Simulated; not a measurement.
## Anharmonic phonons and stability of Be2C (Fm-3m)

Wanted: self-consistent phonon frequencies, thermal pressure and a stability verdict for Be2C.

Method: DFT PBE, scalar-relativistic, plane waves, PAW.

The database entry behind the starting cell differs from later determinations by our own check (0.1 to 0.3 % short, probably kX units), so it need not match the best structure at ambient conditions.

### 1. Set-up

The structure is cubic, space group Fm-3m (No. 225). Conventional cell: a = 4.330 Å, b = 4.330 Å, c = 4.330 Å, α = 90.00°, β = 90.00°, γ = 90.00°. Nearest to Be lie 4 C at 1.87 Å. Nearest to C lie 8 Be at 1.87 Å. Farther neighbours are not listed.

Structure file:

```cif
data_structure
_symmetry_space_group_name_H-M 'Fm-3m'
_symmetry_Int_Tables_number 225
_cell_length_a 4.3300
_cell_length_b 4.3300
_cell_length_c 4.3300
_cell_angle_alpha 90.000
_cell_angle_beta 90.000
_cell_angle_gamma 90.000
_cell_volume 81.18
loop_
_atom_site_label
_atom_site_type_symbol
_atom_site_symmetry_multiplicity
_atom_site_Wyckoff_symbol
_atom_site_fract_x
_atom_site_fract_y
_atom_site_fract_z
_atom_site_occupancy
Be1 Be 8 c 0.25000 0.75000 0.75000 1
C1 C 4 a 0.00000 0.00000 0.00000 1
```

### 2. Probe on a coarse mesh

A cheap single point shows whether the cell is a metal or an insulator and how far it is from rest; that sets the k-mesh and the occupations of what follows.

input.yaml

```yaml
crystal:
  lattice:
    - [0.0, 2.165, 2.165]
    - [2.165, 0.0, 2.165]
    - [2.165, 2.165, 0.0]
  atoms:
    - { symbol: Be, position: [0.25, 0.25, 0.25] }
    - { symbol: Be, position: [0.75, 0.75, 0.75] }
    - { symbol: C, position: [0.0, 0.0, 0.0] }
kpoints:
  mp_grid: { grid: [8, 8, 8] }
hamiltonian:
  xc: pbe
scf:
  occupations: { method: gaussian, width: 0.1 }
output:
  forces: true
  stress: true
  eigenvalues: true
```

The run is started by

```
dft run input.yaml --threads 18 --pin off --max-ram 92160MiB --backend cuda --events-out ev --progress --plain --runs-dir out
```

Numbers of over 12 decimals in the logs are rounded to 6 here.

What it wrote:

```text
Engine: dft, aarch64-unknown-linux-gnu
Pseudopotentials: kind: paw
Pseudopotential: Be, paw, valence charge 2, recommended cutoff 420 eV (normal), Be.paw
Pseudopotential: C, paw, valence charge 4, recommended cutoff 420 eV (normal), C.paw
Functional definition: PBE
  parameter kappa = 0.804
  parameter beta = 0.066725
  exchange = pbe_x(kappa = kappa, mu = beta*pi^2/3)
  correlation = pbe_c(beta = beta)
device memory: the entry about to start is reckoned to put 0.6 GiB on a device that reports 182.5 GiB free
GPU FFT provider: cuFFT
GPU libraries: cuBLAS 13.8.1, cuFFT 12.4.0, cuSOLVER 12.3.2
GPU matrix products: emulated (plane waves: as basis.precision tells), large ones in fixed point in workspaces of 1.00 GiB
Crystal: 3 atoms, lattice volume = 20.296 Å³
Basis set: ecut = 420 eV, 411 PW (Γ), exchange–correlation on 48×48×48 points (8 copies of the dense FFT grid, shifted against one another)
Bands: 8, of which v1, the nominal top of the filled ones, is band 4 counted from 1 (3 counted from 0)
Symmetry: 48 space group operations
Space group: Fm-3m (ITA 225), of the structure as read, at distance tolerance 2.7e-5 Å
k-points: 29 of 512
Non-local potential: Be, projectors of the file, l = 0: 2, l = 1: 2, l = 2: 1
Non-local potential: C, projectors of the file, l = 0: 2, l = 1: 2, l = 2: 1
PAW form: soft (Blöchl's): semilocal exchange-correlation on the pseudo side does not see the compensation charge
PAW one-centre angular grid: Be, 110 points (default); XC on 64 Gauss nodes
PAW one-centre angular grid: C, 110 points (default); XC on 64 Gauss nodes
Initial density: superposition of atomic densities (neutral atoms: chi_scale 0, normalization atom), corrected by the library's trained network
Initial wavefunctions: pseudopotential atomic-orbital guess
GPU buffer pool allocated for 13824 grid points (all kernels)
GPU transforms: local potential and band sums: pruned to the plane-wave sphere, on 24×24×24
Functional: x = pbe(κ = 0.804, μ = 0.219515), c = pbe(β = 0.066725)
SCF iter   1: F=—  HF=-437.171640 eV  |F-HF|=—  |Δ(HF+E_count)|=         —  Δρ=6.53e-4  dr2=1.82e-5  ethr=1.77e-3  ⟨swp⟩=5.1  Hψ=1736  notcnv=0
preconditioner: auto → none  [insulator: Δε(μ)=1.169 eV  Ē_g=13.909 eV  σ=0.100 eV  W_gap=1.00  n_scr=0 (ndim 8)  ℏωp=23.3 eV  f_vac=0.000  D(μ)=0.00/eV (n_scr^D=0)  ε∞_Penn≈3.8]
SCF iter   2: F=—  HF=-437.171869 eV  |F-HF|=—  |Δ(HF+E_count)|=   2.29e-4  Δρ=3.30e-4  dr2=4.14e-6  ethr=2.28e-7  ⟨swp⟩=2.4  Hψ=601  notcnv=0
SCF iter   3: F=—  HF=-437.171847 eV  |F-HF|=—  |Δ(HF+E_count)|=   2.19e-5  Δρ=6.02e-5  dr2=7.45e-7  ethr=5.17e-8  ⟨swp⟩=2.0  Hψ=348  notcnv=0
iter 4 did not close the SCF: its close was put off for the readings that it lacked (scf_convergence_deferred on its scf_iter line)
SCF iter   4: F=-437.171847 eV  HF=-437.171847 eV  |F-HF|=9.09e-9  |Δ(HF+E_count)|=   2.13e-7  Δρ=8.86e-6  dr2=5.88e-9  ethr=9.31e-9  ⟨swp⟩=2.4  Hψ=320  notcnv=0
iter 5 did not close the SCF: its close was put off for the readings that it lacked (scf_convergence_deferred on its scf_iter line)
SCF iter   5: F=-437.171847 eV  HF=-437.171847 eV  |F-HF|=8.81e-10  |Δ(HF+E_count)|=   1.04e-8  Δρ=2.83e-6  dr2=6.33e-10  ethr=7.35e-11  ⟨swp⟩=2.5  Hψ=361  notcnv=0
SCF iter   6: F=-437.171847 eV  HF=-437.171847 eV  |F-HF|=3.41e-13  |Δ(HF+E_count)|=   1.08e-9  Δρ=9.39e-8  dr2=1.51e-12  ethr=7.91e-12  ⟨swp⟩=1.2  Hψ=692  notcnv=0
SCF 1 converged in 6 iterations: F = -437.171847 eV  dr2 = 1.51e-12
  greatest PAW one-centre occupation: 0.622 electrons in one spin orbital (limit 2), on the C atom at site 2 (counted from 0), in its partial waves of l = 0
SCF converged after 6 iterations
Free energy (F): -437.171847 eV
Harris-Foulkes:  -437.171847 eV  (|F-HF|=3.41e-13)
Internal energy: -437.171847 eV  (E = F + TS)
E sigma→0 (E₀):  -437.171847 eV
Fermi energy:    10.164208 eV
--- Per-component energies (eV) ---
  E_band       = 25.181944
  E_kinetic    = 135.252591
  E_local      = -87.389159  (includes V_loc(G=0)·N_el)
  E_nonlocal   = 35.288017
  E_hartree    = 27.469376
  E_xc         = -89.287501
  E_vxc        = -103.426616  (∫ρ·V_xc dr)
  E_paw        = -218.372793  (= ΣΔE_a)
  E_vpaw       = -9.481636  (= ΣTr[D̂ρ^β])
  E_aug_tail   = 0.000007  (compensation charges beyond the density's cutoff)
  E_ewald      = -240.132385
  E_smearing   = -0.000000  (= −TS)
  E_closure    = 0.000000  (closes the sum)
  Σ components = -437.171847   (vs F -437.171847, Δ=0.00e0)
--- Forces (eV/Å), atoms counted from 1 ---
  atom   1  Be    -0.00000000    -0.00000000    -0.00000000
  atom   2  Be     0.00000000    -0.00000000     0.00000000
  atom   3  C     -0.00000000     0.00000000     0.00000000
  max |Σ_I F_I| component: 4.63e-17 eV/Å
--- Stress (GPa, compression-positive) ---
       -0.226452       0.000000      -0.000000
        0.000000      -0.226452       0.000000
       -0.000000       0.000000      -0.226452
  P = ⅓ Tr σ = -0.2265 GPa (-2.265 kbar)
--- Band table (eV; the first three rows and the last of 29) ---
  k-point 0: bands = ["-5.4482", "9.5791", "9.5791", "9.5791", "13.7140", "13.7140", "13.7140", "16.3200"]
  k-point 1: bands = ["-5.1996", "7.7035", "9.1372", "9.1372", "14.3554", "14.3554", "14.8055", "16.9175"]
  k-point 2: bands = ["-4.4714", "4.7545", "8.4151", "8.4151", "15.0678", "15.0678", "15.7486", "18.1978"]
  k-point 28: bands = ["-1.5159", "3.3300", "3.6801", "3.6801", "15.2994", "17.7125", "19.1040", "19.1040"]
```

Elapsed: 1.3 s, on 1 × NVIDIA GB200 with 18 threads of Arm Neoverse V2, shared host; peak memory 1.1 GiB; 1.8 s of CPU time.

Reading the cycles: dr2 is the Hartree energy of the density residual (eV), the measure of convergence; HF is the Harris–Foulkes estimate of the energy, which meets the free energy F at convergence.

This step gave:

```
pressure          : -0.2265 GPa
gap on the k-mesh : 1.170 eV
volume per atom   : 6.765 Å³/atom
```

The start is under -0.23 GPa at this level and looks like an insulator or semiconductor on this mesh.

### 3. Relaxation

The vibrations must be taken about the equilibrium of this functional, not about the starting cell, so the structure is relaxed.

input.yaml, the sections that differ from step 2:

```yaml
kpoints:
  mp_grid: { grid: [12, 12, 12] }
scf:
  occupations: { method: gaussian, width: 0.02 }
relax:
  adjacent_minimum: "off"
  f_tol: 0.005
  max_steps: 80
  cell: { stress_tol: 0.05 }
# crystal, hamiltonian, output: as in step 2
```

What it wrote:

```text
[...]
Crystal: 3 atoms, lattice volume = 20.296 Å³
Basis set: ecut = 420 eV, 411 PW (Γ), exchange–correlation on 48×48×48 points (8 copies of the dense FFT grid, shifted against one another)
Bands: 8, of which v1, the nominal top of the filled ones, is band 4 counted from 1 (3 counted from 0)
Symmetry: 48 space group operations
[...]
k-points: 72 of 1728
[...]
SCF iter   1: F=—  HF=-437.172156 eV  |F-HF|=—  |Δ(HF+E_count)|=         —  Δρ=6.57e-4  dr2=2.02e-5  ethr=1.77e-3  ⟨swp⟩=5.5  Hψ=4329  notcnv=0
[...]
SCF iter   2: F=—  HF=-437.172379 eV  |F-HF|=—  |Δ(HF+E_count)|=   2.23e-4  Δρ=3.30e-4  dr2=4.17e-6  ethr=2.52e-7  ⟨swp⟩=2.3  Hψ=1526  notcnv=0
[...]
SCF iter   6: F=-437.172357 eV  HF=-437.172357 eV  |F-HF|=4.66e-11  |Δ(HF+E_count)|=   1.26e-9  Δρ=6.18e-7  dr2=2.89e-11  ethr=1.53e-11  ⟨swp⟩=1.2  Hψ=1769  notcnv=0
SCF 1 converged in 6 iterations: F = -437.172357 eV  dr2 = 2.89e-11
[...]
relax step   1: F+E_penalty+E_count = -437.17235686 eV  Δ(F+E_penalty+E_count) = +0.000e0 eV  max|allowed force component| = 2.467e-17 eV/Å  Δτ_max = 0.0000 Å  P = -0.216 GPa  Ω = 20.296 Å³  (6 SCF iters, dr2 threshold 1.00e-7 eV, accepted)
[...]
Crystal: 3 atoms, lattice volume = 20.286 Å³
[...]
iter 1 solved again at ethr=1.76e-8 eV; its pass at ethr=3.10e-3 eV (dr2=1.41e-6 eV) is discarded
[...]
SCF iter   2: F=-437.172384 eV  HF=-437.172384 eV  |F-HF|=4.48e-8  |Δ(HF+E_count)|=   3.29e-5  Δρ=2.22e-5  dr2=8.54e-8  ethr=1.46e-9  ⟨swp⟩=2.7  Hψ=2137  notcnv=0
SCF 2 converged in 2 iterations: F = -437.172384 eV  dr2 = 8.54e-8
relax step   2: F+E_penalty+E_count = -437.17238428 eV  Δ(F+E_penalty+E_count) = -2.743e-5 eV  max|allowed force component| = 6.785e-17 eV/Å  Δτ_max = 0.0000 Å  P = -0.116 GPa  Ω = 20.286 Å³  energy of the carried Pulay correction = +1.720e-5 eV  (2 SCF iters, dr2 threshold 1.17e-7 eV, accepted)
[...]
Crystal: 3 atoms, lattice volume = 20.274 Å³
[...]
SCF iter   3: F=-437.172409 eV  HF=-437.172409 eV  |F-HF|=2.54e-9  |Δ(HF+E_count)|=   2.30e-8  Δρ=1.18e-5  dr2=2.96e-8  ethr=4.24e-10  ⟨swp⟩=4.0  Hψ=1691  notcnv=0
SCF 3 converged in 3 iterations: F = -437.172409 eV  dr2 = 2.96e-8
relax step   3: F+E_penalty+E_count = -437.17240867 eV  Δ(F+E_penalty+E_count) = -2.438e-5 eV  max|allowed force component| = 1.604e-16 eV/Å  Δτ_max = 0.0000 Å  P = -0.002 GPa  Ω = 20.274 Å³  energy of the carried Pulay correction = +3.731e-5 eV  (3 SCF iters, dr2 threshold 3.39e-8 eV, accepted)
[...]
SCF iter   1: F=—  HF=-437.172441 eV  |F-HF|=—  |Δ(HF+E_count)|=         —  Δρ=1.20e-5  dr2=3.01e-8  ethr=8.09e-9  ⟨swp⟩=3.2  Hψ=6218  notcnv=0
[...]
SCF iter   2: F=—  HF=-437.172409 eV  |F-HF|=—  |Δ(HF+E_count)|=   3.25e-5  Δρ=6.15e-6  dr2=6.78e-9  ethr=3.77e-10  ⟨swp⟩=2.1  Hψ=868  notcnv=0
[...]
SCF iter   4: F=-437.172409 eV  HF=-437.172409 eV  |F-HF|=1.14e-13  |Δ(HF+E_count)|=  5.29e-10  Δρ=2.64e-7  dr2=9.28e-12  ethr=1.00e-12  ⟨swp⟩=4.1  Hψ=2465  notcnv=0
SCF 4 converged in 4 iterations: F = -437.172409 eV  dr2 = 9.28e-12
relax step   4: F+E_penalty+E_count = -437.17240867 eV  Δ(F+E_penalty+E_count) = -1.812e-9 eV  max|allowed force component| = 4.626e-17 eV/Å  Δτ_max = 0.0000 Å  P = -0.004 GPa  Ω = 20.274 Å³  stress off target by 3.65e-3 GPa  SCF on the basis re-selected at this cell (its energy is not comparable with the rows above)  (4 SCF iters)
basis re-selected at this cell: Δ(F+E_penalty+E_count) = -1.812e-9 eV, ΔP = -0.002 GPa vs the last step (what re-selecting the basis moved, of the pressure what is left beyond the Pulay correction that the steps carried, after the strain that the cell walked since its last selection, with what the two solves' SCF thresholds leave and, on support functions, any second-order correction that the steps lacked; it is no m [...]
SCF converged after 4 iterations
Free energy (F): -437.172409 eV
[...]
Internal energy: -437.172409 eV  (E = F + TS)
E sigma→0 (E₀):  -437.172409 eV
Fermi energy:    10.176352 eV
[...]
--- Stress (GPa, compression-positive) ---
       -0.003651      -0.000000      -0.000000
       -0.000000      -0.003651      -0.000000
       -0.000000      -0.000000      -0.003651
  P = ⅓ Tr σ = -0.0037 GPa (-0.037 kbar)
--- Band table (eV; the first three rows and the last of 72) ---
[...]
--- Relaxed structure (3 steps of the walk, 3 accepted, 1 SCFs on fresh bases) ---
  F+E_penalty+E_count = -437.17240867 eV   max|allowed force component| = 4.626e-17 eV/Å   (the final SCF, on the basis selected at the relaxed cell)
  cell:  # Å, volume = 20.2743 Å³
    - [0, 2.164240, 2.164240]
    - [2.164240, 0, 2.164240]
    - [2.164240, 2.164240, 0]
  atoms:
    - { symbol: Be, position: [0.25, 0.25, 0.25] }
    - { symbol: Be, position: [0.75, 0.75, 0.75] }
    - { symbol: C, position: [0, 0, 0] }
```

Run time: 2.3 s. Hardware: 1 × NVIDIA GB200 with 18 threads; peak memory 1.1 GiB; 5.6 s of CPU time.

Little changed from the start: no atom moved by 0.005 Å and no cell edge by 0.1 %.

Numbers from this step:

```yaml
pressure: -0.003651 GPa
gap_on_the_k_mesh: 1.171 eV
volume_per_atom: 6.758 Å³/atom
```

### 4. Relaxing to small residual forces and stress

The thresholds are tightened for a last relaxation ahead of the phonons, and where mesh or smearing change with them the cell follows.

input.yaml, the sections that differ from step 3:

```yaml
crystal:
  lattice:
    - [0.0, 2.1642404807, 2.1642404807]
    - [2.1642404807, 0.0, 2.1642404807]
    - [2.1642404807, 2.1642404807, 0.0]
  atoms:
    - { symbol: Be, position: [0.25, 0.25, 0.25] }
    - { symbol: Be, position: [0.75, 0.75, 0.75] }
    - { symbol: C, position: [0.0, 0.0, 0.0] }
scf:
  occupations: { method: fixed }
relax:
  adjacent_minimum: "off"
  f_tol: 0.001
  max_steps: 60
  cell: { stress_tol: 0.01 }
# kpoints, hamiltonian, output: as in step 3
```

What it wrote:

```text
[...]
GPU FFT provider: cuFFT
GPU libraries: cuBLAS 13.8.1, cuFFT 12.4.0, cuSOLVER 12.3.2
[...]
Crystal: 3 atoms, lattice volume = 20.274 Å³
Basis set: ecut = 420 eV, 411 PW (Γ), exchange–correlation on 48×48×48 points (8 copies of the dense FFT grid, shifted against one another)
[...]
--- Relaxed structure (1 steps of the walk, 1 accepted, 1 SCFs on fresh bases) ---
[...]
cell:  # Å, volume = 20.2743 Å³
    - [0.0, 2.1642404807, 2.1642404807]
    - [2.1642404807, 0.0, 2.1642404807]
    - [2.1642404807, 2.1642404807, 0.0]
  atoms:
    - { symbol: Be, position: [0.250000, 0.250000, 0.250000] }
    - { symbol: Be, position: [0.750000, 0.750000, 0.750000] }
    - { symbol: C, position: [0.0, 0.0, 0.0] }
[key lines of the parts left out:]
SCF converged after 5 iterations
Free energy (F): -437.172409 eV
Fermi energy:    9.590873 eV
P = ⅓ Tr σ = -0.0037 GPa (-0.037 kbar)
```

Wall time 1.7 s (1 × NVIDIA GB200 with 18 threads); peak memory 1.1 GiB.

Little changed from the start: no atom moved by 0.005 Å and no cell edge by 0.1 %.

This step gave:

| Item | Value |
| --- | --- |
| pressure | -0.003658 GPa |

The residual pressure is -0.0037 GPa, small enough for phonons.

(Part 1 of 3 ends here.)

[Logs are printed without paths, hosts, clocks, repeated set-up lines and the standing remarks that a program may print on its own settings, such as how far it seeks lower states.]

[Hosts, paths, dates, database ids (printed as entryN), source tags and the programs' standing remarks are cut or masked in the printed files.]

[A step with changed settings may run another functional than the one named; its input shows which.]
